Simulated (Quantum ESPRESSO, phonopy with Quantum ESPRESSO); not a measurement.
# AlAs (F-43m): phonons against volume

Wanted: mode Grüneisen parameters of AlAs and a free-energy fit over volumes.

Experimental results on record:
- heat capacity C_P per formula unit 45.8 J/mol/K and bulk modulus 77 GPa near room temperature (given in “High-Throughput Prediction of Finite-Temperature Properties using the Quasi-Harmonic Approximation”, 2016, arXiv:1603.06924)

Main program and level: Quantum ESPRESSO 7.5; DFT PBE, scalar-relativistic, plane waves, GBRV ultrasoft pseudopotentials.

Most raw output is cut from this account.

### Step 1. Starting point

The structure is cubic, space group F-43m (No. 216). Conventional cell: a = 5.661 Å, b = 5.661 Å, c = 5.661 Å, α = 90.00°, β = 90.00°, γ = 90.00°. Nearest to Al lie 4 As at 2.45 Å. Nearest to As lie 4 Al at 2.45 Å. Farther neighbours are not listed.

### Step 2. A first coarse run

A cheap single point shows whether the cell is a metal or an insulator and how far it is from rest; that sets the k-mesh and the occupations of what follows.

probe.in reads:

```
&control
   calculation = 'scf'
   prefix = 'x'
   outdir = './tmp'
   pseudo_dir = './pseudo'
   tprnfor = .true.
   tstress = .true.
   verbosity = 'high'
/
&system
   ibrav = 0
   nat = 2
   ntyp = 2
   ecutwfc = 40.0
   ecutrho = 240.0
   occupations = 'smearing'
   smearing = 'gaussian'
   degauss = 0.01
/
&electrons
   conv_thr = 1.0d-07
   mixing_beta = 0.7
   electron_maxstep = 100
/
ATOMIC_SPECIES
 Al     26.9815  Al.upf
 As     74.9216  As.upf
CELL_PARAMETERS angstrom
     0.000000000    2.830400000    2.830400000
     2.830400000    0.000000000    2.830400000
     2.830400000    2.830400000    0.000000000
ATOMIC_POSITIONS crystal
 Al     0.000000000   0.000000000   0.000000000
 As     0.250000000   0.250000000   0.250000000
K_POINTS automatic
 6 6 6 0 0 0
```

Command:

```bash
$ OMP_NUM_THREADS=1 mpirun -n 4 pw.x -nk 4 -in probe.in > probe.out
```

Run time: 2.8 s. Hardware: 4 MPI ranks of Intel Xeon 6975P-C (Granite Rapids), shared host.

This step gave:

```
volume per atom   : 22.67 Å³
pressure          : 2.823 GPa
gap on the k-mesh : 1.426 eV
```

The start is under 2.8 GPa at this level and looks like an insulator or semiconductor on this mesh.

### Step 3. Relaxation

Phonons are second derivatives about a minimum, so cell and atoms are relaxed first, inside the symmetry of the start.

relax.in reads:

```
&control
   calculation = 'vc-relax'
   prefix = 'x'
   outdir = './tmp'
   pseudo_dir = './pseudo'
   tprnfor = .true.
   tstress = .true.
   forc_conv_thr = 2.0d-05
   etot_conv_thr = 1.0d-07
   nstep = 40
/
&system
   ibrav = 0
   nat = 2
   ntyp = 2
   ecutwfc = 40.0
   ecutrho = 240.0
   occupations = 'fixed'
   nbnd = 6
/
&electrons
   conv_thr = 1.0d-11
   mixing_beta = 0.7
   electron_maxstep = 100
/
&ions
/
&cell
   press_conv_thr = 0.1
/
ATOMIC_SPECIES
 Al     26.9815  Al.upf
 As     74.9216  As.upf
CELL_PARAMETERS angstrom
     0.000000000    2.830400000    2.830400000
     2.830400000    0.000000000    2.830400000
     2.830400000    2.830400000    0.000000000
ATOMIC_POSITIONS crystal
 Al     0.000000000   0.000000000   0.000000000
 As     0.250000000   0.250000000   0.250000000
K_POINTS automatic
 8 8 8 0 0 0
```

Command:

```bash
$ OMP_NUM_THREADS=1 mpirun -n 4 pw.x -nk 4 -in relax.in > relax.out
```

Wall time 11 s (4 MPI ranks).

Step by step:

| step | energy less that of the first step (eV) | largest force (eV/Å) | volume (Å³) |
| --- | --- | --- | --- |
| 1 | 0.0000 | 0.0000 | 45.35 |
| 2 | -0.0091 | 0.0000 | 46.00 |
| 3 | -0.0143 | 0.0000 | 46.72 |
| 4 | -0.0150 | 0.0000 | 47.11 |
| 5 | -0.0150 | 0.0000 | 47.12 |
| 6 | -0.0152 | 0.0000 | 47.12 |

| conventional cell, symmetrised | before | after | change |
| --- | --- | --- | --- |
| a (Å) | 5.661 | 5.734 | +1.3 % |
| b (Å) | 5.661 | 5.734 | +1.3 % |
| c (Å) | 5.661 | 5.734 | +1.3 % |
| volume (Å³/atom) | 22.67 | 23.56 | +3.9 % |

The relaxed structure:

```
Al As
1.0
     0.00000    2.86679    2.86679
     2.86679    0.00000    2.86679
     2.86679    2.86679    0.00000
Al As
1 1
Cartesian
  0.0000 0.0000 0.0000
  1.4334 1.4334 1.4334
```

This step gave:

```
volume per atom   : 23.56 Å³
pressure          : 0.004 GPa
gap on the k-mesh : 1.494 eV
```

After the last step pw.x solved the final cell once more on a basis chosen for it, which moves the energy without moving the atoms.

### Step 4. Self-consistent run

A tight ground state at this cell gives the energy of this member; its pressure is the stress at this cutoff, which can carry an offset from the finite basis.

scf.in reads:

```
&control
   calculation = 'scf'
   prefix = 'x'
   outdir = './tmp'
   pseudo_dir = './pseudo'
   tprnfor = .true.
   tstress = .true.
/
&system
   ibrav = 0
   nat = 2
   ntyp = 2
   ecutwfc = 40.0
   ecutrho = 240.0
   occupations = 'fixed'
   nbnd = 6
/
&electrons
   conv_thr = 1.0d-12
   mixing_beta = 0.7
   electron_maxstep = 100
/
ATOMIC_SPECIES
 Al     26.9815  Al.upf
 As     74.9216  As.upf
CELL_PARAMETERS angstrom
     0.000000000    2.866789074    2.866789074
     2.866789074    0.000000000    2.866789074
     2.866789074    2.866789074    0.000000000
ATOMIC_POSITIONS crystal
 Al     0.000000000   0.000000000   0.000000000
 As     0.250000000   0.250000000   0.250000000
K_POINTS automatic
 8 8 8 0 0 0
```

Command:

```bash
$ OMP_NUM_THREADS=1 mpirun -n 4 pw.x -nk 4 -in scf.in > scf.out
```

Wall time 3.1 s (4 MPI ranks); 11 s of CPU time.

On a basis chosen for the relaxed cell the pressure is 0.004 GPa, small enough for phonons.

### Step 5. Zone-centre response

In a polar crystal the Born charges and ε∞ give the long-range dipole term that a finite supercell misses. They are those of this k-mesh and were not tested on a denser one; where the gap is small they converge slowly, and the LO modes with them.

ph.in reads:

```
phonons
&inputph
   prefix = 'x'
   outdir = './tmp'
   fildyn = 'x.dyn'
   tr2_ph = 1.0d-18
   epsil = .true.
/
0.000000000 0.000000000 0.000000000
```

scf.in is that of step 4.

Command:

```bash
$ OMP_NUM_THREADS=1 mpirun -n 4 ph.x -nk 4 -in ph.in > ph.out
```

Elapsed: 22 s, on 4 MPI ranks.

Numbers from this step:

```yaml
gamma_frequencies: -3, -3, -3, 346.6, 346.6, 346.6 cm⁻¹ (negative: imaginary)
gamma_symmetry: T_2 G_15 P_4 I+R, T_2 G_15 P_4 I+R, T_2 G_15 P_4 I+R, T_2 G_15 P_4 I+R, T_2 G_15 P_4 I+R, T_2 G_15 P_4 I+R
```

ε∞:

```
10.13  0.00  0.00
 0.00 10.13  0.00
 0.00  0.00 10.13
```

Born charge (rows field, columns displacement), before the sum rule (e), principal values of the symmetric part by kind of site:

```
atom  atoms with these values    low  middle   high   mean
 Al1                        1   2.14    2.14   2.14   2.14
 As2                        1  -2.21   -2.21  -2.21  -2.21
```

In full for Al1:

```
2.14 0.00 0.00
0.00 2.14 0.00
0.00 0.00 2.14
```

The Born charges sum to zero within 0.077 e; the rest is removed before use. Acoustic frequencies in this log differ from zero by the error of the sum rule, which ph.x does not impose.

### Step 6. A displaced supercell

One atom (for the harmonic constants) or a pair of atoms (for the cubic ones) is moved by a few hundredths of an ångström; the forces on all atoms give a column of force constants. The threshold is tight because the forces are small.

System of this step: AlAs. The cell holds 54 atoms: 27 Al and 27 As. Cell: a = 12.163 Å, b = 12.163 Å, c = 12.163 Å, α = 60.0°, β = 60.0°, γ = 60.0°. It derives from AlAs, repeated 3×3×3.

disp-00001.in reads:

```
&control
   calculation = 'scf'
   prefix = 'x'
   outdir = './tmp'
   pseudo_dir = './pseudo'
   tprnfor = .true.
   disk_io = 'none'
/
&system
   ibrav = 0
   nat = 54
   ntyp = 2
   ecutwfc = 40.0
   ecutrho = 240.0
   occupations = 'fixed'
   nbnd = 110
/
&electrons
   conv_thr = 1.0d-11
   mixing_beta = 0.7
   electron_maxstep = 100
/
ATOMIC_SPECIES
 Al     26.9815  Al.upf
 As     74.9216  As.upf
CELL_PARAMETERS angstrom
     0.000000000    8.600367222    8.600367222
     8.600367222    0.000000000    8.600367222
     8.600367222    8.600367222    0.000000000
ATOMIC_POSITIONS crystal
 Al     0.001644364   0.000000000   0.000000000
 Al     0.333333333   0.000000000   0.000000000
 Al     0.666666667   0.000000000   0.000000000
 Al     0.000000000   0.333333333   0.000000000
 Al     0.333333333   0.333333333   0.000000000
 Al     0.666666667   0.333333333   0.000000000
 Al     0.000000000   0.666666667   0.000000000
 Al     0.333333333   0.666666667   0.000000000
[... 42 atom lines left out ...]
 As     0.750000000   0.416666667   0.750000000
 As     0.083333333   0.750000000   0.750000000
 As     0.416666667   0.750000000   0.750000000
 As     0.750000000   0.750000000   0.750000000
K_POINTS automatic
 2 2 2 0 0 0
```

Command:

```bash
$ OMP_NUM_THREADS=1 mpirun -n 2 pw.x -nk 2 -in disp-00001.in > disp-00001.out
```

Elapsed: 18 min, on 2 MPI ranks.

This step gave:

- gap on the k-mesh: 1.489 eV

Force (size) by element, in eV/Å:

```
element  atoms   mean  spread (r.m.s.)  least  largest
     Al     27  0.012            0.034  0.000    0.185
     As     27  0.009            0.023  0.000    0.091
```

The atoms with the largest values:

| atom | x, y, z (Å) | force (eV/Å) |
| --- | --- | --- |
| Al1 | 0.00, 0.01, 0.01 | -0.005, -0.131, -0.131 |
| As28 | 1.43, 1.43, 1.43 | 0.046, 0.055, 0.055 |
| As30 | 1.43, 7.17, 7.17 | -0.042, 0.052, 0.052 |
| Al4 | 2.87, 0.00, 2.87 | 0.006, -0.011, 0.006 |
| Al10 | 2.87, 2.87, 0.00 | 0.006, 0.006, -0.011 |
| Al6 | 2.87, 5.73, 8.60 | -0.006, 0.006, -0.011 |
| Al12 | 2.87, 8.60, 5.73 | -0.006, -0.011, 0.006 |
| As34 | 7.17, 1.43, 7.17 | 0.000, 0.009, 0.010 |

At this level the gap is 1.49 eV on the k-mesh of the self-consistent run, which can miss the band edges.

### Step 7. A displaced supercell

disp-00002.in, as its differences from disp-00001.in of step 6:

```diff
@@ -30,3 +30,3 @@
 ATOMIC_POSITIONS crystal
- Al     0.001644364   0.000000000   0.000000000
+ Al     0.000000000   0.000000000   0.000000000
  Al     0.333333333   0.000000000   0.000000000
@@ -57,3 +57,3 @@
  Al     0.666666667   0.666666667   0.666666667
- As     0.083333333   0.083333333   0.083333333
+ As     0.084977697   0.083333333   0.083333333
  As     0.416666667   0.083333333   0.083333333
```

Command:

```bash
$ OMP_NUM_THREADS=1 mpirun -n 2 pw.x -nk 2 -in disp-00002.in > disp-00002.out
```

Elapsed: 18 min, on 2 MPI ranks.

### Step 8. Lattice dynamics at this volume, V/V0 1

This step: DFT PBE, scalar-relativistic, plane waves, GBRV ultrasoft pseudopotentials (phonopy with Quantum ESPRESSO 4.10.0 / 7.5).

It took 18 min on 4 threads.

Numbers from this step:

```
point group                              : -43m
highest frequency                        : 382.1 cm⁻¹
Debye temperature from the second moment : 474 K
lowest frequency on the path             : 0 cm⁻¹
zero-point energy                        : 0.08514 eV/cell
Γ frequencies                            : 0, 0, 0, 346.8, 346.8, 346.8 cm⁻¹ (negative: imaginary)
```

Phonopy, LO-TO term from ph.x's tensors. Phonon branches along the path, in cm⁻¹:

| point | branch 1 | branch 2 | branch 3 | branch 4 | branch 5 | branch 6 |
| --- | --- | --- | --- | --- | --- | --- |
| Γ | 0 | 0 | 0 | 347 | 347 | 381 |
| halfway | 81 | 81 | 143 | 330 | 330 | 381 |
| X | 98 | 98 | 210 | 305 | 305 | 371 |
| halfway | 98 | 109 | 206 | 307 | 308 | 365 |
| U | 98 | 131 | 195 | 311 | 314 | 352 |
| jump to K | 98 | 131 | 195 | 311 | 314 | 352 |
| halfway | 66 | 98 | 150 | 337 | 338 | 362 |
| Γ | 0 | 0 | 0 | 347 | 347 | 381 |
| halfway | 58 | 58 | 142 | 339 | 339 | 372 |
| L | 75 | 75 | 206 | 330 | 330 | 349 |
| halfway | 92 | 119 | 195 | 319 | 334 | 338 |
| W | 117 | 123 | 190 | 308 | 333 | 334 |
| halfway | 108 | 109 | 202 | 306 | 312 | 359 |
| X | 98 | 98 | 210 | 305 | 305 | 371 |

Harmonic. Thermo, by row:

```csv
T (K),F_vib (meV/atom),S (J/mol-atom/K),C_V (J/mol-atom/K)
0,42.57,0,0
50,42.17,2.69,5.489
100,39.27,8.574,11.97
150,33.3,14.38,16.63
200,24.47,19.58,19.45
250,13.12,24.12,21.12
300,-0.42,28.07,22.16
350,-15.89,31.54,22.84
400,-33.05,34.62,23.3
450,-51.72,37.39,23.63
500,-71.75,39.89,23.87
550,-93.02,42.17,24.05
600,-115.4,44.27,24.18
650,-138.9,46.21,24.29
700,-163.3,48.02,24.38
750,-188.6,49.7,24.45
800,-214.8,51.28,24.51
850,-241.8,52.77,24.56
900,-269.5,54.17,24.6
950,-297.9,55.5,24.63
1000,-327,56.77,24.66
```

Phonopy on the run's constants, 17x17x17 mesh, Gaussian sigma 3.0 cm⁻¹. The modes by wavenumber; read off at these points; values in 1/cm⁻¹/cell:

```
wavenumber (cm⁻¹)       Al       As
            -10.0        0        0
              0.0   2.0e-5   5.8e-5
             10.0   2.1e-5   5.2e-5
             20.0   1.7e-4   4.6e-4
             30.0   3.6e-4  0.00102
             40.0   5.7e-4  0.00161
             50.0  0.00117  0.00337
             60.0  0.00194  0.00569
             70.0  0.00383   0.0113
             80.0  0.00747   0.0219
             90.0   0.0100   0.0291
             96.6   0.0124   0.0346
            100.0   0.0117   0.0325
            110.0  0.00615   0.0178
            120.0  0.00499   0.0143
            130.0  0.00468   0.0134
            140.0   8.4e-4  0.00320
            150.0   6.5e-4  0.00347
            160.0   7.2e-4  0.00450
            170.0   8.6e-4  0.00646
            180.0  0.00110   0.0118
            190.0  0.00146   0.0389
            200.0   4.6e-4   0.0168
            210.0   2.3e-5  0.00194
            220.0        0        0
            230.0        0        0
            240.0        0        0
            250.0        0        0
            260.0        0        0
            270.0        0        0
            280.0        0        0
            290.0        0        0
            300.0   7.9e-4   3.4e-4
            310.0   0.0291   0.0112
            320.0   0.0359   0.0112
            330.0   0.0602   0.0185
            333.3   0.0634   0.0193
            340.0   0.0480   0.0111
            350.0   0.0250  0.00241
            360.0   0.0188  0.00172
            370.0   0.0167  0.00210
            380.0  0.00873  0.00209
            390.0   4.3e-5   9.6e-6
            400.0        0        0
```

No LO-TO term. The modes at Γ (shares of kinetic energy by element, %):

```csv
mode,frequency (cm⁻¹),symmetry,Al %,As %
1,0.0,T2,26,74
2,0.0,T2,26,74
3,0.0,T2,26,74
4,346.8,T2,74,26
5,346.8,T2,74,26
6,346.8,T2,74,26
```

Displacements in mode 4 (346.8 cm⁻¹), the largest set to 1:
```
Al1  0.00  1.00 -0.10
As2  0.00 -0.36  0.04
```

No mode is imaginary beyond numerical noise along the path.

The time given is that of the 2 pw.x runs on displaced cells behind this step.

The supercell is 9.9 Å across at its narrowest and was not tested against a larger one: only its own wavevectors are exact, and acoustic branches between them, with the entropy at low temperature, can be off.

### Step 9. Ground state at this cell, V/V0 1.015

This step: DFT PBE, scalar-relativistic, plane waves, GBRV ultrasoft pseudopotentials (Quantum ESPRESSO 7.5).

System of this step: AlAs. The structure is cubic, space group F-43m (No. 216). The conventional cell has a = 5.762 Å, b = 5.762 Å, c = 5.762 Å, α = 90.00°, β = 90.00°, γ = 90.00°. Nearest to Al lie 4 As at 2.50 Å. Nearest to As lie 4 Al at 2.50 Å. Farther neighbours are not listed.

Changes to scf.in since step 5:

```diff
@@ -26,5 +26,5 @@
 CELL_PARAMETERS angstrom
-     0.000000000    2.866789074    2.866789074
-     2.866789074    0.000000000    2.866789074
-     2.866789074    2.866789074    0.000000000
+     0.000000000    2.881051941    2.881051941
+     2.881051941    0.000000000    2.881051941
+     2.881051941    2.881051941    0.000000000
 ATOMIC_POSITIONS crystal
```

Command:

```bash
$ OMP_NUM_THREADS=1 mpirun -n 4 pw.x -nk 4 -in scf.in > scf.out
```

Run time: 4.1 s. Hardware: 4 MPI ranks.

At this level the gap is 1.52 eV on the k-mesh of the self-consistent run, which can miss the band edges.

### Step 10. Born charges and dielectric tensor

ph.in is that of step 5.

scf.in is that of step 9.

Command:

```bash
$ OMP_NUM_THREADS=1 mpirun -n 4 ph.x -nk 4 -in ph.in > ph.out
```

Wall time 22 s (4 MPI ranks); 86 s of CPU time.

ε∞:

```
10.30  0.00  0.00
 0.00 10.30  0.00
 0.00  0.00 10.30
```

The Born charges sum to zero within 0.078 e; the rest is removed before use. Acoustic frequencies in this log differ from zero by the error of the sum rule, which ph.x does not impose.

### Step 11. A displaced supercell

System of this step: AlAs. The cell holds 54 atoms: 27 Al and 27 As. Its edges and angles: a = 12.223 Å, b = 12.223 Å, c = 12.223 Å, α = 60.0°, β = 60.0°, γ = 60.0°. It derives from AlAs, repeated 3×3×3.

Changes to disp-00001.in since step 6:

```diff
@@ -26,7 +26,7 @@
 CELL_PARAMETERS angstrom
-     0.000000000    8.600367222    8.600367222
-     8.600367222    0.000000000    8.600367222
-     8.600367222    8.600367222    0.000000000
+     0.000000000    8.643155823    8.643155823
+     8.643155823    0.000000000    8.643155823
+     8.643155823    8.643155823    0.000000000
 ATOMIC_POSITIONS crystal
- Al     0.001644364   0.000000000   0.000000000
+ Al     0.001636224   0.000000000   0.000000000
  Al     0.333333333   0.000000000   0.000000000
```

Command:

```bash
$ OMP_NUM_THREADS=1 mpirun -n 2 pw.x -nk 2 -in disp-00001.in > disp-00001.out
```

Wall time 17 min (2 MPI ranks); 33 min of CPU time.

### Step 12. Lattice dynamics at this volume, V/V0 1.015

This step: DFT PBE, scalar-relativistic, plane waves, GBRV ultrasoft pseudopotentials (phonopy with Quantum ESPRESSO 4.10.0 / 7.5).

It took 18 min on 4 threads; 68 min of CPU time.

No mode is imaginary beyond numerical noise along the path. The highest zone-centre mode (no LO–TO term) moved by -1.7 % for a volume change of +1.5 %.

The time given is that of the 2 pw.x runs on displaced cells behind this step.

### Step 13. Self-consistent run, V/V0 0.985

This step: DFT PBE, scalar-relativistic, plane waves, GBRV ultrasoft pseudopotentials (Quantum ESPRESSO 7.5).

System of this step: AlAs. The structure is cubic, space group F-43m (No. 216). Conventional cell: a = 5.705 Å, b = 5.705 Å, c = 5.705 Å, α = 90.00°, β = 90.00°, γ = 90.00°. Al has 4 As at 2.47 Å nearest. As has 4 Al at 2.47 Å nearest. Farther neighbours are not listed.

Changes to scf.in since step 10:

```diff
@@ -26,5 +26,5 @@
 CELL_PARAMETERS angstrom
-     0.000000000    2.881051941    2.881051941
-     2.881051941    0.000000000    2.881051941
-     2.881051941    2.881051941    0.000000000
+     0.000000000    2.852382856    2.852382856
+     2.852382856    0.000000000    2.852382856
+     2.852382856    2.852382856    0.000000000
 ATOMIC_POSITIONS crystal
```

Command:

```bash
$ OMP_NUM_THREADS=1 mpirun -n 4 pw.x -nk 4 -in scf.in > scf.out
```

It took 3.2 s on 4 MPI ranks; 11 s of CPU time.

The run ends at a pressure of 1.06 GPa.

### Step 14. Born charges and dielectric tensor

ph.in is that of step 10.

scf.in is that of step 13.

Command:

```bash
$ OMP_NUM_THREADS=1 mpirun -n 4 ph.x -nk 4 -in ph.in > ph.out
```

Elapsed: 20 s, on 4 MPI ranks.

ε∞:

```
9.99 0.00 0.00
0.00 9.99 0.00
0.00 0.00 9.99
```

The Born charges sum to zero within 0.075 e; the rest is removed before use. Acoustic frequencies in this log differ from zero by the error of the sum rule, which ph.x does not impose.

### Step 15. A displaced supercell

System of this step: AlAs. The cell holds 54 atoms: 27 Al and 27 As. Its edges and angles: a = 12.102 Å, b = 12.102 Å, c = 12.102 Å, α = 60.0°, β = 60.0°, γ = 60.0°. It derives from AlAs, repeated 3×3×3.

Changes to disp-00001.in since step 11:

```diff
@@ -26,7 +26,7 @@
 CELL_PARAMETERS angstrom
-     0.000000000    8.643155823    8.643155823
-     8.643155823    0.000000000    8.643155823
-     8.643155823    8.643155823    0.000000000
+     0.000000000    8.557148567    8.557148567
+     8.557148567    0.000000000    8.557148567
+     8.557148567    8.557148567    0.000000000
 ATOMIC_POSITIONS crystal
- Al     0.001636224   0.000000000   0.000000000
+ Al     0.001652669   0.000000000   0.000000000
  Al     0.333333333   0.000000000   0.000000000
```

Command:

```bash
$ OMP_NUM_THREADS=1 mpirun -n 2 pw.x -nk 2 -in disp-00001.in > disp-00001.out
```

It took 17 min on 2 MPI ranks; 34 min of CPU time.

### Step 16. Phonons, V/V0 0.985

This step: DFT PBE, scalar-relativistic, plane waves, GBRV ultrasoft pseudopotentials (phonopy with Quantum ESPRESSO 4.10.0 / 7.5).

It took 17 min on 4 threads.

Phonopy, LO-TO term from ph.x's tensors. Phonon branches along the path, in cm⁻¹:

```csv
point,branch 1,branch 2,branch 3,branch 4,branch 5,branch 6
Γ,0,0,0,353,353,387
halfway,80,80,146,337,337,387
X,96,96,214,314,314,376
halfway,96,107,209,315,316,371
U,96,130,198,318,322,358
jump to K,96,130,198,318,322,358
halfway,65,98,153,344,345,368
Γ,0,0,0,353,353,387
halfway,57,57,144,346,346,378
L,74,74,209,337,337,355
halfway,91,118,198,326,341,344
W,116,122,194,316,339,340
halfway,106,108,205,315,320,365
X,96,96,214,314,314,376
```

No mode is imaginary beyond numerical noise along the path. The highest zone-centre mode (no LO–TO term) moved by +1.8 % for a volume change of -1.5 %.

The time given is that of the 2 pw.x runs on displaced cells behind this step.

(Continued in part 2 of 2.)

[Logs are printed without paths, hosts, clocks, repeated set-up lines and the standing remarks that a program may print on its own settings, such as how far it seeks lower states.]

[Hosts, paths, dates, database ids (printed as entryN), source tags and the programs' standing remarks are cut or masked in the printed files.]

[A step with changed settings may run another functional than the one named; its input shows which.]

[Of the runs on displaced cells, only some may be shown.]
